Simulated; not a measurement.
# V_N in AlN (P6_3mc), charge +1

Aim: the structure, spin and electronic states of V_N in AlN (P6_3mc) with charge +1. The model is a cell of 96 host atoms with 1 N taken out.

Calculated with an electronic-structure code; plane-wave PAW DFT, r2SCAN; relaxation and single points of a defect supercell at fixed charge in a uniform background.

## (1) The starting structure

The cell holds 95 atoms: 48 Al and 47 N. Its edges and angles: a = 10.761 Å, b = 10.761 Å, c = 9.956 Å, α = 90.0°, β = 90.0°, γ = 120.0°. It derives from AlN (space group P6_3mc). Nearest the centre at fractional (0.667, 0.500, 0.440): Al52 at 1.89 Å, Al77 at 1.89 Å, Al78 at 1.89 Å, Al74 at 1.90 Å, N70 at 3.07 Å, N94 at 3.07 Å, N95 at 3.07 Å, N58 at 3.07 Å. The cell carries charge +1.

Screening for the image-charge correction: ε∞ = (4.49, 4.49, 4.72), ε0 = (8.15, 8.15, 9.65), computed on the host (DFPT, PBEsol, on the r2SCAN cell), and a cell off the functional's own equilibrium shifts the ionic part.

The cell's shortest repeat is 10.0 Å.

## (2) Geometry, r2SCAN

Each atom starts 0.05 Å or so off its site in a random direction: a symmetric start keeps its symmetry, and would miss off-centre moves and Jahn–Teller distortions. Forces are taken at one point at (¼, ¼, ¼). The cell holds 1 electron fewer than the neutral one, with a uniform background that keeps it neutral on the whole.

Contents of qp1.relax/input.yaml:

```yaml
crystal:
  lattice:
    - [4.65978274, 2.69032688, 0.0]
    - [-4.65978279, 2.69032679, 0.0]
    - [0.0, 0.0, 4.97823886]
  atoms:
    - { symbol: Al, position: [0.0, 0.33333333, 0.49920333] }
    - { symbol: Al, position: [0.33333333, 0.0, 0.49920333] }
    - { symbol: Al, position: [0.66666667, 0.66666667, 0.49920333] }
    - { symbol: Al, position: [0.0, 0.66666667, 0.99920333] }
    - { symbol: Al, position: [0.33333333, 0.33333333, 0.99920333] }
    - { symbol: Al, position: [0.66666667, 0.0, 0.99920333] }
    - { symbol: "N", position: [0.0, 0.33333333, 0.88079667] }
    - { symbol: "N", position: [0.33333333, 0.0, 0.88079667] }
    - { symbol: "N", position: [0.66666667, 0.66666667, 0.88079667] }
    - { symbol: "N", position: [0.0, 0.66666667, 0.38079667] }
    - { symbol: "N", position: [0.33333333, 0.33333333, 0.38079667] }
    - { symbol: "N", position: [0.66666667, 0.0, 0.38079667] }
  supercell: [2, 2, 2]
  defects: [{ vacancy: 79 }]
total_charge: 1
basis:
  ecutwfc: 500
  xc_grid: 2
hamiltonian:
  xc: r2scan
  pseudopotentials: { kind: paw, paw: { folder: soft_1 } }
kpoints:
  mp_grid: { grid: [1, 1, 1], shift: [0.25, 0.25, 0.25] }
scf:
  occupations: { method: fixed }
  max_iter: 60
output:
  forces: true
  charged_corrections: { epsilon: [4.49, 4.49, 4.72], static_epsilon: [8.15, 8.15, 9.65] }
relax:
  f_tol: 0.02
  max_steps: 80
  random_displacement: { amplitude: 0.05, seed: 1188 }
checkpoint:
  write: "../qp1.relax.run"
  compress: false
  write_wavefunctions: true
  write_every: 100000
```

Started as:

```console
dft run input.yaml --threads 8 --pin off --max-ram 15073MiB --backend cpu --events-out ev --progress --plain --runs-dir out
```

Numbers of over 12 decimals in the logs are rounded to 6 here.

Output:

```text
[... repeated set-up lines and file paths are left out, and long positions are rounded to six places ...]
Engine: dft, aarch64-unknown-linux-gnu
Pseudopotentials: kind: paw
Pseudopotential: Al, paw, valence charge 3, recommended cutoff 500 eV (meta_gga), soft_1/Al.paw
Pseudopotential: N, paw, valence charge 5, recommended cutoff 500 eV (meta_gga), soft_1/N.paw
Functional definition: r2SCAN
  parameter k0 = 0.174
  parameter k1 = 0.065
  parameter a1 = 4.9479
  exchange = r2scan_x(k0 = k0, k1 = k1, a1 = a1)
  correlation = r2scan_c
Crystal: 95 atoms, lattice volume = 998.542 Å³
Basis set: ecut = 500 eV, 25363 PW (Γ), exchange–correlation on 160×160×150 points (8 copies of the dense FFT grid, shifted against one another)
Bands: 284, of which v1, the nominal top of the filled ones, is band 189 counted from 1 (188 counted from 0)
Symmetry: 1 space group operations
k-points: 1
Non-local potential: Al, projectors of the file, l = 0: 2, l = 1: 2, l = 2: 1
Non-local potential: N, projectors of the file, l = 0: 2, l = 1: 2, l = 2: 1
PAW form: soft (Blöchl's): semilocal exchange-correlation on the pseudo side does not see the compensation charge
PAW frozen core: Al, regenerated for the run's functional (the file was generated under x = pbe(κ = 0.804, μ = 0.219515), c = pbe(β = 0.066725))
PAW frozen core: N, regenerated for the run's functional (the file was generated under x = pbe(κ = 0.804, μ = 0.219515), c = pbe(β = 0.066725))
PAW one-centre angular grid: Al, 302 points (default); XC on 160 Gauss nodes
PAW one-centre angular grid: N, 302 points (default); XC on 160 Gauss nodes
Initial density: superposition of atomic densities (chi_scale 0.1, normalization cell, long waves kept (reshape's long-wave potential 0.19 eV rms))
Initial wavefunctions: pseudopotential atomic-orbital guess
Functional: x = r2scan, c = r2scan; τ floored in thin density (d = 2e-4 eV/Å³)
SCF iter   1: F=—  HF=-44236.472017 eV  |F-HF|=—  |Δ(HF+E_count)|=         —  Δρ=1.37e-1  dr2=2.33e2  dr2_τ=2.64e1  ethr=3.10e-3  ⟨swp⟩=4.0  Hψ=893  notcnv=0  defer=92
preconditioner: auto → Resta (q_TF=auto, 2.320 Å⁻¹)  ε∞=3.3  [insulator: Δε(μ)=3.931 eV  Ē_g=15.188 eV  n_scr=198 (ndim 8)  ℏωp=22.8 eV  f_vac=0.000  ε∞_Penn≈3.3]
SCF iter   2: F=—  HF=-44178.506698 eV  |F-HF|=—  |Δ(HF+E_count)|=    5.80e1  Δρ=4.71e-2  dr2=1.49e1  dr2_τ=5.29e0  ethr=3.10e-3  ⟨swp⟩=4.0  Hψ=618  notcnv=0  defer=92
SCF iter   3: F=—  HF=-44183.683886 eV  |F-HF|=—  |Δ(HF+E_count)|=    5.18e0  Δρ=2.44e-2  dr2=3.85e0  dr2_τ=2.04e-1  ethr=3.10e-3  ⟨swp⟩=3.0  Hψ=437  notcnv=0  defer=92
SCF iter   4: F=—  HF=-44184.109007 eV  |F-HF|=—  |Δ(HF+E_count)|=   4.25e-1  Δρ=2.52e-3  dr2=5.42e-2  dr2_τ=6.08e-3  ethr=1.02e-3  ⟨swp⟩=3.0  Hψ=384  notcnv=0  defer=92
SCF iter   5: F=—  HF=-44184.104979 eV  |F-HF|=—  |Δ(HF+E_count)|=   4.03e-3  Δρ=9.82e-4  dr2=9.25e-3  dr2_τ=1.53e-3  ethr=1.43e-5  ⟨swp⟩=2.0  Hψ=380  notcnv=0  defer=93
SCF iter   6: F=—  HF=-44184.103557 eV  |F-HF|=—  |Δ(HF+E_count)|=   1.42e-3  Δρ=2.39e-4  dr2=7.10e-4  dr2_τ=3.34e-5  ethr=2.45e-6  ⟨swp⟩=3.0  Hψ=475  notcnv=0  defer=93
SCF iter   7: F=—  HF=-44184.103576 eV  |F-HF|=—  |Δ(HF+E_count)|=   1.97e-5  Δρ=5.30e-5  dr2=2.59e-5  dr2_τ=2.30e-6  ethr=1.88e-7  ⟨swp⟩=2.0  Hψ=381  notcnv=0  defer=93
SCF iter   8: F=-44184.103574 eV  HF=-44184.103578 eV  |F-HF|=3.81e-6  |Δ(HF+E_count)|=   1.20e-6  Δρ=2.46e-5  dr2=5.93e-6  dr2_τ=8.25e-7  ethr=2.65e-9  ⟨swp⟩=4.0  Hψ=667  notcnv=0
SCF 1 converged in 8 iterations: F = -44184.103574 eV  dr2 = 5.93e-6
  greatest PAW one-centre occupation: 0.802 electrons in one spin orbital (limit 2), on the N atom at site 57 (counted from 0), in its partial waves of l = 0
relax step   1: F+E_penalty+E_count = -44184.10357381 eV  Δ(F+E_penalty+E_count) = +0.000e0 eV  max|allowed force component| = 2.092e0 eV/Å  Δτ_max = 0.0000 Å  (8 SCF iters, dr2 threshold 1.00e-5 eV, accepted)
[... the SCF cycles and remarks between the steps are left out from here to the last step ...]
relax step   2: F+E_penalty+E_count = -44185.96865030 eV  Δ(F+E_penalty+E_count) = -1.865e0 eV  max|allowed force component| = 1.107e0 eV/Å  Δτ_max = 0.0612 Å  (6 SCF iters, dr2 threshold 1.00e-4 eV, accepted)
relax step   3: F+E_penalty+E_count = -44186.78423137 eV  Δ(F+E_penalty+E_count) = -8.156e-1 eV  max|allowed force component| = 1.173e-1 eV/Å  Δτ_max = 0.0490 Å  (6 SCF iters, dr2 threshold 7.65e-5 eV, accepted)
relax step   4: F+E_penalty+E_count = -44186.78816197 eV  Δ(F+E_penalty+E_count) = -3.931e-3 eV  max|allowed force component| = 4.199e-2 eV/Å  Δτ_max = 0.0318 Å  (5 SCF iters, dr2 threshold 8.60e-7 eV, accepted)
SCF iter   1: F=—  HF=-44186.788387 eV  |F-HF|=—  |Δ(HF+E_count)|=         —  Δρ=1.01e-4  dr2=1.36e-4  dr2_τ=1.84e-4  ethr=4.12e-7  ⟨swp⟩=5.0  Hψ=545  notcnv=0  defer=93
SCF iter   2: F=—  HF=-44186.788383 eV  |F-HF|=—  |Δ(HF+E_count)|=   4.19e-6  Δρ=5.24e-5  dr2=3.12e-5  dr2_τ=1.11e-6  ethr=3.60e-8  ⟨swp⟩=2.0  Hψ=434  notcnv=0  defer=90
SCF iter   3: F=—  HF=-44186.788363 eV  |F-HF|=—  |Δ(HF+E_count)|=   2.00e-5  Δρ=1.83e-5  dr2=3.10e-6  dr2_τ=6.25e-7  ethr=8.25e-9  ⟨swp⟩=2.0  Hψ=359  notcnv=0  defer=90
SCF iter   4: F=—  HF=-44186.788363 eV  |F-HF|=—  |Δ(HF+E_count)|=   1.17e-8  Δρ=4.84e-6  dr2=1.81e-7  dr2_τ=1.23e-8  ethr=8.19e-10  ⟨swp⟩=2.0  Hψ=382  notcnv=0  defer=90
SCF iter   5: F=-44186.788363 eV  HF=-44186.788363 eV  |F-HF|=1.56e-9  |Δ(HF+E_count)|=   9.27e-8  Δρ=1.02e-6  dr2=1.05e-8  dr2_τ=1.11e-9  ethr=2.65e-11  ⟨swp⟩=4.0  Hψ=667  notcnv=0
SCF 5 converged in 5 iterations: F = -44186.788363 eV  dr2 = 1.05e-8
relax step   5: F+E_penalty+E_count = -44186.78836283 eV  Δ(F+E_penalty+E_count) = -2.009e-4 eV  max|allowed force component| = 5.965e-3 eV/Å  Δτ_max = 0.0084 Å  (5 SCF iters, accepted)
NSCF: frozen V_eff on 1 k-points
the band table was solved once a step of the walk had ended and its energy, with any forces and stress, was formed, with the checks that follow a solve (1531 applications of the Hamiltonian). They found nothing against the state; [...]
iter 1 solved again at ethr=2.78e-12 eV; its pass at ethr=3.10e-3 eV (dr2=1.05e-8 eV) is discarded
SCF iter   1: F=—  HF=-44186.788363 eV  |F-HF|=—  |Δ(HF+E_count)|=         —  Δρ=1.02e-6  dr2=1.05e-8  dr2_τ=1.10e-9  ethr=2.78e-12  ⟨swp⟩=1.0  Hψ=790  notcnv=0
SCF iter   2: F=-44186.788363 eV  HF=-44186.788363 eV  |F-HF|=1.78e-9  |Δ(HF+E_count)|=   2.35e-9  Δρ=5.46e-7  dr2=3.08e-9  dr2_τ=1.26e-10  ethr=2.77e-12  ⟨swp⟩=3.0  Hψ=478  notcnv=0
SCF 6 converged in 2 iterations: F = -44186.788363 eV  dr2 = 3.08e-9
NSCF: frozen V_eff on 1 k-points
the band table was solved once a step of the walk had ended and its energy, with any forces and stress, was formed, with the checks that follow a solve (973 applications of the Hamiltonian). They found nothing against the state; [...]
SCF converged after 2 iterations
Free energy (F): -44186.788363 eV
Harris-Foulkes:  -44186.788363 eV  (|F-HF|=1.78e-9)
Internal energy: -44186.788363 eV  (E = F + TS)
E sigma→0 (E₀):  -44186.788363 eV
Fermi energy:    7.245205 eV
--- Per-component energies (eV) ---
  E_band       = 523.108903
  E_kinetic    = 7424.740072
  E_local      = -10179.460917  (includes V_loc(G=0)·N_el)
  E_nonlocal   = 2054.961487
  E_hartree    = 3821.599607
  E_xc         = -4551.193292
  E_vxc        = -5558.471581  (∫ρ·V_xc dr)
  E_paw        = -28907.405701  (= ΣΔE_a)
  E_vpaw       = -1158.051968  (= ΣTr[D̂ρ^β])
  E_aug_tail   = 0.000604  (compensation charges beyond the density's cutoff)
  E_vtau       = 296.192290  (kinetic-family band-sum trace: ∫τ·v_τ [+ j·A + Jᵃ·Aᵃ] dr)
  E_ewald      = -13845.755489
  E_core_change = -4.274734  (= ΣΔE_core)
  E_smearing   = -0.000000  (= −TS)
  E_closure    = -0.000000  (closes the sum)
  E_deformation_potential = 17.131718  (in the stress; not in F)
  Σ components = -44186.788363   (vs F -44186.788363, Δ=0.00e0)
--- Forces (eV/Å), atoms counted from 1 ---
  atom   1  Al     0.00023429     0.00011256    -0.00070010
  atom   2  Al     0.00002414    -0.00008180    -0.00091706
  [... 49 atoms left out ...]
  atom  52  Al    -0.00022801    -0.00475220     0.00046792
  [... 5 atoms left out ...]
  atom  58  N      0.00005148     0.00209742     0.00215280
  [... 11 atoms left out ...]
  atom  70  N      0.00017706    -0.00004628    -0.00201002
  [... 3 atoms left out ...]
  atom  74  Al     0.00020769    -0.00017306    -0.00618086
  [... 2 atoms left out ...]
  atom  77  Al    -0.00476614     0.00271591     0.00184527
  atom  78  Al     0.00443121     0.00279850     0.00091729
  [... 3 atoms left out ...]
  atom  82  N      0.00184071    -0.00079019     0.00217169
  atom  83  N     -0.00181204    -0.00083878     0.00214364
  [... 10 atoms left out ...]
  atom  94  N     -0.00008687     0.00009389    -0.00209517
  atom  95  N     -0.00008749    -0.00010643    -0.00216115
  max |Σ_I F_I| component: 2.09e-2 eV/Å
--- Charged-cell corrections in eV (Makov–Payne, q = +1.000 e, ε = [8.150, 8.150, 9.650]) ---
  F (periodic)     = -44186.788363  (uncorrected; the corrections below are reported, never added to it)
  E_corr1          = +0.238391  (monopole, q²α_M/2ε̄L, of the cell on which ε is isotropic)
  F Makov-Payne    = -44186.549972  (F + E_corr1; no measured alignment; for a localised charge, not one spread in a band: unchecked)
  no potential alignment in this run, which stands beside a crystal: run the host's input off dft write-host-input, and read the two finished runs by dft place-levels (neither reads a slab, a wire or a sheet, whose cell leaves a vacuum)
--- Band table (eV) ---
  k-point 0: bands = ["-8.8451", "-8.6084", "-8.5946", "-8.4028", [... 276 left out ...] "17.8357", "17.8795", "17.9743", "18.0056"]
--- Relaxed structure (5 steps of the walk, 5 accepted, 0 SCFs on fresh bases) ---
  F+E_penalty+E_count = -44186.78836283 eV   max|allowed force component| = 5.965e-3 eV/Å
  atoms:
    - { symbol: Al, position: [-0.000341, 0.166465, 0.248926] }
    - { symbol: Al, position: [0.166612, 1.935916200421217e-5, 0.249078] }
    [... 49 atoms left out ...]
    - { symbol: Al, position: [0.495305, 0.328713, 0.500720] }
    [... 5 atoms left out ...]
    - { symbol: N, position: [0.499748, 0.333157, 0.191743] }
    [... 11 atoms left out ...]
    - { symbol: N, position: [0.500589, 0.333995, 0.689330] }
    [... 3 atoms left out ...]
    - { symbol: Al, position: [0.666357, 0.499765, 0.240717] }
    [... 2 atoms left out ...]
    - { symbol: Al, position: [0.666362, 0.670765, 0.500723] }
    - { symbol: Al, position: [0.837361, 0.499770, 0.500740] }
    [... 3 atoms left out ...]
    - { symbol: N, position: [0.666341, 0.666299, 0.191697] }
    - { symbol: N, position: [0.832892, 0.499749, 0.191695] }
    [... 10 atoms left out ...]
    - { symbol: N, position: [0.666342, 0.665481, 0.689348] }
    - { symbol: N, position: [0.832080, 0.499748, 0.689359] }
```

Wall time 55 s (8 threads of Arm Neoverse V2, shared host); peak memory 2.5 GiB.

Relaxation path:

| step | energy less that of the first step (eV) | largest force component (eV/Å) |
| --- | --- | --- |
| 1 | 0.0000 | 2.0918 |
| 2 | -1.8651 | 1.1066 |
| 3 | -2.6807 | 0.1173 |
| 4 | -2.6846 | 0.0420 |
| 5 | -2.6848 | 0.0060 |

The atoms that moved most (Å, from the sites as typed, ahead of the random displacement, the mean shift of all atoms taken out):

```
atom      dx      dy      dz  length
Al74   0.000   0.000  -0.086   0.086
Al52   0.000  -0.047   0.014   0.049
Al78   0.040   0.023   0.014   0.049
Al77  -0.040   0.023   0.014   0.049
 N58   0.000   0.001   0.016   0.016
 N82   0.001  -0.001   0.015   0.015
 N83  -0.001  -0.001   0.015   0.015
 N94   0.009  -0.005  -0.008   0.013
```

The largest force component ends at 0.0060 eV/Å, within the tolerance of 0.02 eV/Å. The energy fell by 2.68 eV, counted from the randomly displaced start.

The atoms nearest to the centre after the run:

```
atom  distance (Å)
Al78         1.934
Al77         1.935
Al52         1.939
Al74         1.988
 N95         3.052
 N94         3.053
 N70         3.055
 N83         3.056
 N82         3.056
 N58         3.058
Al85         3.087
 N31         3.094
 N80         3.095
 N57         3.096
 N79         3.097
 N55         3.100
```

(Continued in part 2 of 2.)

[Logs are printed without paths, hosts, clocks, repeated set-up lines and the standing remarks that a program may print on its own settings, such as how far it seeks lower states.]

[Hosts, paths, dates, database ids (printed as entryN), source tags and the programs' standing remarks are cut or masked in the printed files.]

[A defect's name tells the site on which it was built; relaxed atoms can leave that site.]

[For some hosts the program warned that the k-mesh of the response run may be too coarse for force constants and the static dielectric constant; such warnings are not shown here.]
